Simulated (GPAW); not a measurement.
# AgCl (Pm-3m): the Cl K absorption edge

What does one-electron theory with a core hole give for the Cl K edge of AgCl (Pm-3m)?

Program: GPAW 26.7.0. Level of theory: X-ray absorption from dipole matrix elements to empty bands, plane-wave PAW LDA. Results are calculated unless marked as measured.

### Step 1. The starting structure

It takes space group Pm-3m (No. 221, cubic). The conventional cell has a = 3.434 Å, b = 3.434 Å, c = 3.434 Å, α = 90.00°, β = 90.00°, γ = 90.00°. Ag has 8 Cl at 2.97 Å nearest. Nearest to Cl lie 8 Ag at 2.97 Å. Farther neighbours and most contacts between anions are not listed.

As a file:

```xyz
2
Lattice="3.4340 0.0000 0.0000 0.0000 3.4340 0.0000 0.0000 0.0000 3.4340" Properties=species:S:1:pos:R:3 pbc="T T T"
Ag    0.0000    0.0000    0.0000
Cl    1.7170    1.7170    1.7170
```

### Step 2. Ground state of the crystal

A plain self-consistent run shows whether there is a gap, which decides the set-up of the core-hole run.

Contents of scf.py:

```python
import numpy as np
from ase import Atoms
from ase.parallel import parprint, paropen
from gpaw import GPAW, PW, FermiDirac, Mixer, MixerDif, setup_paths
from gpaw.test import gen
setup_paths.insert(0, '.')
gen('Cl', name='nch1s', xcname='LDA', corehole=(1, 0, 0), write_xml=True)
from gpaw.mpi import world
world.barrier()

atoms = Atoms('AgCl',
    cell=[[3.433973, 0, 0],
     [0, 3.433973, 0],
     [0, 0, 3.433973]],
    scaled_positions=[[0, 0, 0],
     [0.5, 0.5, 0.5]],
    pbc=True)
atoms.calc = calc = GPAW(legacy_gpaw=True, mode=PW(430), xc='LDA', setups={1: 'nch1s'},
    kpts={'size': (7, 7, 7), 'gamma': True}, occupations=FermiDirac(0.05),
    charge=0, mixer=Mixer(0.1, 5, 50), maxiter=150,
    convergence={'density': 0.0001}, txt='scf.txt')
energy = atoms.get_potential_energy() + calc.get_reference_energy()
ef = calc.get_fermi_level()
out = dict(energy=energy, fermi=ef, forces=atoms.get_forces().tolist())
parprint(f'all-electron energy {energy:.4f} eV, Fermi level {ef:.4f} eV')
ev = np.array([[calc.get_eigenvalues(k, s) for k in range(len(calc.get_ibz_k_points()))] for s in range(calc.get_number_of_spins())])
out['homo'], out['lumo'], out['counts'] = ev[ev < ef].max(), ev[ev > ef].min(), sorted(set((ev < ef).sum((0, 2)).tolist()))
out['filled'] = (ev[:, 0] < ef).sum(1).tolist()
import json
with paropen('out.json', 'w') as f:
    json.dump(out, f)
```

Started as:

```console
> OMP_NUM_THREADS=1 mpirun -n 4 gpaw python scf.py
```

Numbers of over 12 decimals in the logs are rounded to 6 here.

Log:

```text
Input parameters:
  convergence: {density: 0.0001}
  kpts: {gamma: True,
         size: (7, 7, 7)}
  maxiter: 150
  mixer: {backend: pulay,
          beta: 0.1,
          method: separate,
          nmaxold: 5,
          weight: 50}
  mode: {ecut: 430.0,
         name: pw}
  occupations: {fixmagmom: False,
                name: fermi-dirac,
                width: 0.05}
  setups: {1: nch1s}

Initialize ...

[... PAW data sets ...]

Reference energy: -156983.661891  # eV

Spin-paired calculation

[... convergence settings ...]
Symmetries present (total): 48
  [... symmetry matrices ...]

343 k-points: 7 x 7 x 7 Monkhorst-Pack grid
20 k-points in the irreducible part of the Brillouin zone
       k-points in crystal coordinates                weights
   0:     0.00000000    0.00000000    0.00000000          1/343
   1:     0.14285714    0.00000000    0.00000000          6/343
   2:     0.14285714    0.14285714    0.00000000         12/343
   3:     0.14285714    0.14285714    0.14285714          8/343
   4:     0.28571429    0.00000000    0.00000000          6/343
   5:     0.28571429    0.14285714    0.00000000         24/343
   6:     0.28571429    0.14285714    0.14285714         24/343
   7:     0.28571429    0.28571429    0.00000000         12/343
   8:     0.28571429    0.28571429    0.14285714         24/343
   9:     0.28571429    0.28571429    0.28571429          8/343
          ...
  19:     0.42857143    0.42857143    0.42857143          8/343

Wave functions: Plane wave expansion
  Cutoff energy: 430.000 eV
  Number of coefficients (min, max): 799, 830
  Pulay-stress correction: 0.000000 eV/Ang^3 (de/decut=0.000000)
  Using FFTW library
  Wavefunction extrapolation:
    Improved wavefunction reuse through dual PAW basis

Occupation numbers: Fermi-Dirac:
  width: 0.0500  # eV

Eigensolver
   Davidson(niter=2)

Densities:
  Coarse grid: 18*18*18 grid
  Fine grid: 36*36*36 grid
  Total Charge: 0.000000

Density mixing:
  Method: separate
  Backend: pulay
  Linear mixing parameter: 0.1
  old densities: 5
  Width of damping distribution: 1.1
  Damping of long wavelength oscillations: 50

[... Hamiltonian set-up ...]
Number of atoms: 2
Number of atomic orbitals: 16
Number of bands in calculation: 16
Number of valence electrons: 24
Bands to converge: occupied

... initialized

Initializing position-dependent things.

Density initialized from atomic densities
Creating initial wave functions:
  16 bands from LCAO basis set

Positions:
   0 Ag     0.000000    0.000000    0.000000    ( 0.0000,  0.0000,  0.0000)
   1 Cl     1.716986    1.716986    1.716986    ( 0.0000,  0.0000,  0.0000)

Unit cell:
           periodic     x           y           z      points  spacing
  1. axis:    yes    3.433973    0.000000    0.000000    18     0.1908
  2. axis:    yes    0.000000    3.433973    0.000000    18     0.1908
  3. axis:    yes    0.000000    0.000000    3.433973    18     0.1908

  Lengths:   3.433973   3.433973   3.433973
  Angles:   90.000000  90.000000  90.000000

Effective grid spacing dv^(1/3) = 0.1908

iter:   1    -6.717828
iter:   2    -6.617197   -1.98  -1.54
iter:   3    -6.490205   -2.12  -1.61
iter:   4    -6.504654   -3.18  -1.83
iter:   5    -6.476251   -3.26  -1.90
iter:   6    -6.475207   -4.36  -2.72
iter:   7    -6.472535c  -3.61  -2.78
iter:   8    -6.472414c  -4.29  -3.08
iter:   9    -6.472427c  -5.70  -3.39
iter:  10    -6.472402c  -5.76  -3.31
iter:  11    -6.472399c  -7.06  -4.21c
iter:  12    -6.472399c  -8.42c -4.92c

Converged after 12 iterations.

Dipole moment: (-0.000000, -0.000000, -0.000000) |e|*Ang

Energy contributions relative to reference atoms: (reference = -156983.661891)

Kinetic:         +2.667638
Potential:       -3.162301
External:        +0.000000
XC:              -6.009679
Entropy (-ST):   -0.000451
Local:           +0.032168
SIC:             +0.000000
--------------------------
Free energy:     -6.472625
Extrapolated:    -6.472399

Showing only first 2 kpts
 Kpt  Band  Eigenvalues  Occupancy
  0    10      2.30194    2.00000
  0    11      2.30194    2.00000
  0    12      4.09854    0.32495
  0    13     13.01009    0.00000

  1    10      2.79881    2.00000
  1    11      2.79881    2.00000
  1    12      5.04819    0.00000
  1    13     12.98190    0.00000

Fermi level: 4.01654

Gap: 0.324 eV
Transition (v -> c):
  (s=0, k=10, n=11, [0.43, 0.00, 0.00]) -> (s=0, k=0, n=12, [0.00, 0.00, 0.00])
Direct/indirect transitions are different
Direct gap: 1.797 eV
Transition at: (s=0, k=0, n=11, [0.00, 0.00, 0.00])

Forces in eV/Ang:
  0 Ag   -0.00000    0.00000    0.00000
  1 Cl    0.00000    0.00000    0.00000
Scalar-relativistic atomic LDA calculation for Cl (Chlorine, Z=17)
Core hole in 1s state (1s occupation: 2.0)
450 radial gridpoints.
|------------------------------------------------|
|------------------------------------------------|
[... the atom generator's iteration count ...]

Energy contributions:
-------------------------
Kinetic:     +461.711596
XC:           -26.712365
Potential:   -895.068763
-------------------------
Total:       -460.069532

state      eigenvalue         ekin         rmax
-----------------------------------------------
1s^2.0 :  -100.742161   137.761138        0.060
2s^2.0 :    -9.249220    21.499282        0.363
2p^6.0 :    -7.042117    20.643037        0.301
3s^2.0 :    -0.760282     3.449200        1.278
3p^5.0 :    -0.319739     2.486826        1.424
-----------------------------------------------
(units: Bohr and Hartree)

Generating PAW setup
Kinetic energy of the core from tauc = 443.785911
Cutoffs:
rc(s)=1.500
rc(p)=1.500
rc(d)=1.500
rc(vbar)=1.350
rc(comp)=1.500
rc(nct)=1.500

Kinetic energy of the core states: 442.379064
Charge: 0.0
Core electrons: 10.0
Valence electrons: 7.0
Pseudo-core charge: 0.174518
Shape function alpha=4.444
Pseudo-electron charge 7.502891
state    eigenvalue         norm
--------------------------------
3s(2) :    -0.760282     1.143215
*s    :     0.239718
3p(5) :    -0.319739     1.008389
*p    :     0.680261
*d    :     0.000000
--------------------------------

Diagonalizing with gridspacing h=0.050

state   all-electron     PAW
-------------------------------
3s:      -0.760282    -0.760987
3p:      -0.319739    -0.320416
*d:                    0.046341
*f:                    0.076040
-------------------------------
all-electron energy -156990.1343 eV, Fermi level 4.0165 eV
```

Elapsed: 3.2 s, on 4 MPI ranks of Arm Neoverse V2, shared host; peak memory 0.16 GiB.

The mesh shows a gap of only 0.32 eV, so the system is treated as a metal and the core electron is put at the Fermi level (neutral cell).

### Step 3. Spectrum without a core hole, Cl atom 2

This cheap baseline ignores the attraction of the hole: it shows the absorber's empty states as they are in the ground state. The data set with a hole of occupation 0 only carries the core orbital.

The absorber has 8 Ag at 2.97 Å (cubic, site symmetry m-3m).

Contents of xas.py:

```python
import numpy as np
from ase import Atoms
from ase.parallel import parprint, paropen
from gpaw import GPAW, PW, FermiDirac, Mixer, MixerDif, setup_paths
from gpaw.test import gen
setup_paths.insert(0, '.')
gen('Cl', name='nch1s', xcname='LDA', corehole=(1, 0, 0), write_xml=True)
from gpaw.mpi import world
world.barrier()

atoms = Atoms('AgCl',
    cell=[[3.433973, 0, 0],
     [0, 3.433973, 0],
     [0, 0, 3.433973]],
    scaled_positions=[[0, 0, 0],
     [0.5, 0.5, 0.5]],
    pbc=True)
atoms.calc = calc = GPAW(legacy_gpaw=True, mode=PW(430), xc='LDA', setups={1: 'nch1s'},
    kpts={'size': (10, 10, 10), 'gamma': True}, occupations=FermiDirac(0.1),
    charge=0, mixer=Mixer(0.1, 5, 50), maxiter=150,
    convergence={'density': 0.0001}, txt='scf.txt')
energy = atoms.get_potential_energy() + calc.get_reference_energy()
ef = calc.get_fermi_level()
out = dict(energy=energy, fermi=ef, forces=atoms.get_forces().tolist())
parprint(f'all-electron energy {energy:.4f} eV, Fermi level {ef:.4f} eV')
ev = np.array([[calc.get_eigenvalues(k, s) for k in range(len(calc.get_ibz_k_points()))] for s in range(calc.get_number_of_spins())])
out['homo'], out['lumo'], out['counts'] = ev[ev < ef].max(), ev[ev > ef].min(), sorted(set((ev < ef).sum((0, 2)).tolist()))
out['filled'] = (ev[:, 0] < ef).sum(1).tolist()

from ase.units import Ha
from gpaw.xas import dipole_matrix_elements
nb = int(calc.get_number_of_electrons() / 2) + 27
top = nb
nscf = calc.fixed_density(kpts={'size': (9, 9, 9), 'gamma': True},
    convergence={'eigenstates': 1.0}, txt='nscf.txt')
nscf.diagonalize_full_hamiltonian(nbands=nb)
cell = atoms.cell.array
ops = [cell.T @ U.T @ np.linalg.inv(cell.T) for U in nscf.wfs.kd.symmetry.op_scc]
E = np.arange(-25, 34, 0.1)
fwhm = np.interp(E, [4, 25], [0.9, 3.5])
Y, X, zero, highest = 0, 0, 1e9, 1e9
for spin in range(nscf.get_number_of_spins()):
    wfs = nscf.wfs
    A = dipole_matrix_elements(wfs.setups[1])
    eps = np.zeros((wfs.kd.nibzkpts, nb))
    d = np.zeros((3, A.shape[1], wfs.kd.nibzkpts, nb), complex)
    for kpt in wfs.kpt_u:
        if kpt.s == spin and 1 in kpt.P_ani:
            eps[kpt.k] = kpt.eps_n * Ha
            d[:, :, kpt.k] = (kpt.weight * wfs.nspins / 2) ** 0.5 * np.inner(A, kpt.P_ani[1])
    world.sum(eps)
    world.sum(d)
    T = np.einsum('amkn,bmkn->abkn', d, d.conj()).real
    T = sum(np.einsum('ai,ijkn,bj->abkn', R, T, R) for R in ops) / len(ops)
    empty = eps > ef
    zero, highest = min(zero, eps[empty].min()), min(highest, eps[:, top - 1].min())
    lines = [(eps, T, empty)] if spin == 0 else lines + [(eps, T, empty)]
for eps, T, empty in lines:
    f = np.einsum('aakn->akn', T).reshape(3, -1)
    x = eps.ravel() - zero
    w = np.interp(x, E, fwhm) / 2.35482
    g = np.exp(-0.5 * ((E[:, None] - x) / w) ** 2) / (w * (2 * np.pi) ** 0.5)
    Y = Y + (f * empty.ravel()) @ g.T
    X = X + (f * ~empty.ravel()) @ g.T
out.update(E=E.round(2).tolist(), xas=Y.tolist(), xes=X.tolist(), zero=zero, valid=highest - zero, nk=len(eps), nb=nb)
for i in range(0, len(E), 10):
    parprint(f'{E[i]:7.2f}', *(f'{v:10.3e}' for v in Y[:, i]))
import json
with paropen('out.json', 'w') as f:
    json.dump(out, f)
```

Started as:

```console
> OMP_NUM_THREADS=1 mpirun -n 4 gpaw python xas.py
```

Log:

```text
Input parameters:
  convergence: {density: 0.0001}
  kpts: {gamma: True,
         size: (10, 10, 10)}
  maxiter: 150
  mixer: {backend: pulay,
          beta: 0.1,
          method: separate,
          nmaxold: 5,
          weight: 50}
  mode: {ecut: 430.0,
         name: pw}
  occupations: {fixmagmom: False,
                name: fermi-dirac,
                width: 0.1}
  setups: {1: nch1s}

Initialize ...

[...]
*p    :     0.680261
*d    :     0.000000
--------------------------------

Diagonalizing with gridspacing h=0.050

state   all-electron     PAW
-------------------------------
3s:      -0.760282    -0.760987
3p:      -0.319739    -0.320416
*d:                    0.046341
*f:                    0.076040
-------------------------------
all-electron energy -156990.1350 eV, Fermi level 4.2628 eV
[...]
32.00  1.841e-06  1.841e-06  1.841e-06
  33.00  1.869e-06  1.869e-06  1.869e-06
[key lines of the parts left out:]
Converged after 12 iterations.
Dipole moment: (-0.000000, -0.000000, -0.000000) |e|*Ang
Free energy:     -6.473902
Fermi level: 4.26276
```

Run time: 16 s. Hardware: 4 MPI ranks; peak memory 0.25 GiB; 65 s of CPU time.

The Cl K spectrum, Cl atom 2, no core hole (energy from the lowest empty level; intensity scaled to a mean of 1 over the first 20 eV):

```csv
E (eV),intensity
-2.0,0.00
-1.5,0.00
-1.0,0.00
-0.5,0.01
0.0,0.06
0.5,0.14
1.0,0.26
1.5,0.54
2.0,1.29
2.5,2.85
3.0,2.75
3.5,1.12
4.0,0.31
4.5,0.39
5.0,0.73
5.5,1.21
6.0,1.59
6.5,1.53
7.0,1.41
7.5,1.53
8.0,1.52
8.5,1.22
9.0,0.96
9.5,1.00
10.0,1.14
10.5,1.13
11.0,0.99
11.5,0.85
12.0,0.78
12.5,0.78
13.0,0.81
13.5,0.80
14.0,0.78
14.5,0.75
15.0,0.71
15.5,0.65
16.0,0.60
16.5,0.60
17.0,0.64
17.5,0.72
18.0,0.84
18.5,0.97
19.0,1.11
19.5,1.24
20.0,1.33
20.5,1.38
21.0,1.40
21.5,1.40
22.0,1.40
22.5,1.41
23.0,1.42
23.5,1.41
24.0,1.40
24.5,1.37
25.0,1.32
25.5,1.26
26.0,1.19
26.5,1.13
27.0,1.07
27.5,1.02
28.0,0.98
28.5,0.95
29.0,0.93
29.5,0.92
30.0,0.91
30.5,0.91
31.0,0.92
31.5,0.93
32.0,0.95
```

Main maxima below 24 eV (height): 2.7 eV (3.16), 6.1 eV (1.61), 7.8 eV (1.56), 10.2 eV (1.16) and 23.2 eV (1.42). A K edge sees empty p states on the absorber.

The same matrix elements for filled bands give the Cl K emission of Cl atom 2 (ground-state approximation; energy from the lowest empty level, largest value 1):

```csv
E (eV),emission
-24.00,0.00
-23.25,0.00
-22.50,0.00
-21.75,0.00
-21.00,0.00
-20.25,0.00
-19.50,0.00
-18.75,0.00
-18.00,0.00
-17.25,0.00
-16.50,0.00
-15.75,0.00
-15.00,0.00
-14.25,0.00
-13.50,0.00
-12.75,0.00
-12.00,0.00
-11.25,0.00
-10.50,0.00
-9.75,0.00
-9.00,0.00
-8.25,0.00
-7.50,0.00
-6.75,0.00
-6.00,0.10
-5.25,0.57
-4.50,0.73
-3.75,0.61
-3.00,0.37
-2.25,0.54
-1.50,0.97
-0.75,0.38
0.00,0.01
0.75,0.00
1.50,0.00
2.25,0.00
3.00,0.00
```

Emission maxima: -4.8 eV (0.76) and -1.4 eV (1.00).

### Step 4. Supercell without a hole, the energy reference

The photon energy needs a difference of total energies, so the cell and mesh of the coming hole run are first run without a hole.

Edit scf.py of step 2 so:

```diff
@@ -10,11 +10,25 @@
 
-atoms = Atoms('AgCl',
-    cell=[[3.433973, 0, 0],
-     [0, 3.433973, 0],
-     [0, 0, 3.433973]],
+atoms = Atoms('Ag8Cl8',
+    cell=[[6.867946, 0, 0],
+     [0, 6.867946, 0],
+     [0, 0, 6.867946]],
     scaled_positions=[[0, 0, 0],
-     [0.5, 0.5, 0.5]],
+     [0, 0, 0.5],
+     [0, 0.5, 0],
+     [0.5, 0, 0],
+     [0, 0.5, 0.5],
+     [0.5, 0, 0.5],
+     [0.5, 0.5, 0],
+     [0.5, 0.5, 0.5],
+     [0.25, 0.25, 0.25],
+     [0.25, 0.25, 0.75],
+     [0.25, 0.75, 0.25],
+     [0.75, 0.25, 0.25],
+     [0.25, 0.75, 0.75],
+     [0.75, 0.25, 0.75],
+     [0.75, 0.75, 0.25],
+     [0.75, 0.75, 0.75]],
     pbc=True)
-atoms.calc = calc = GPAW(legacy_gpaw=True, mode=PW(430), xc='LDA', setups={1: 'nch1s'},
-    kpts={'size': (7, 7, 7), 'gamma': True}, occupations=FermiDirac(0.05),
+atoms.calc = calc = GPAW(legacy_gpaw=True, mode=PW(430), xc='LDA', setups={8: 'nch1s'},
+    kpts={'size': (4, 4, 4), 'gamma': True}, occupations=FermiDirac(0.1),
     charge=0, mixer=Mixer(0.1, 5, 50), maxiter=150,
```

Started as:

```console
> OMP_NUM_THREADS=1 mpirun -n 4 gpaw python scf.py
```

Log:

```text
Input parameters:
  convergence: {density: 0.0001}
  kpts: {gamma: True,
         size: (4, 4, 4)}
  maxiter: 150
  mixer: {backend: pulay,
          beta: 0.1,
          method: separate,
          nmaxold: 5,
          weight: 50}
  mode: {ecut: 430.0,
         name: pw}
  occupations: {fixmagmom: False,
                name: fermi-dirac,
                width: 0.1}
  setups: {8: nch1s}

Initialize ...

[...]
3s(2) :    -0.760282     1.143215
*s    :     0.239718
3p(5) :    -0.319739     1.008389
*p    :     0.680261
*d    :     0.000000
--------------------------------

Diagonalizing with gridspacing h=0.050

state   all-electron     PAW
-------------------------------
3s:      -0.760282    -0.760987
3p:      -0.319739    -0.320416
*d:                    0.046341
*f:                    0.076040
-------------------------------
all-electron energy -1255921.0778 eV, Fermi level 4.2196 eV
[key lines of the parts left out:]
Converged after 12 iterations.
Dipole moment: (0.000000, 0.000000, 0.000000) |e|*Ang
Free energy:    -51.791639
Fermi level: 4.21962
```

Elapsed: 74 s, on 4 MPI ranks; peak memory 0.36 GiB.

Reference energy: -1255921.078 eV with the cores included.

(Part 1 of 2 ends here.)

[Banner, clock and machine lines of the logs are left out without a mark of their own.]

[Logs are printed without paths, hosts, clocks, repeated set-up lines and the standing remarks that a program may print on its own settings, such as how far it seeks lower states.]

[Hosts, paths, dates, database ids (printed as entryN), source tags and the programs' standing remarks are cut or masked in the printed files.]

[Lists of maxima count a maximum above −3 eV only where it reaches 4 % of the highest in the window and stands out from its surroundings by 2 % of it (1.5 % where it reaches 55 %); shoulders and weaker maxima are passed over, and of the rest the first, up to two pre-edge ones and the few strongest are named.]
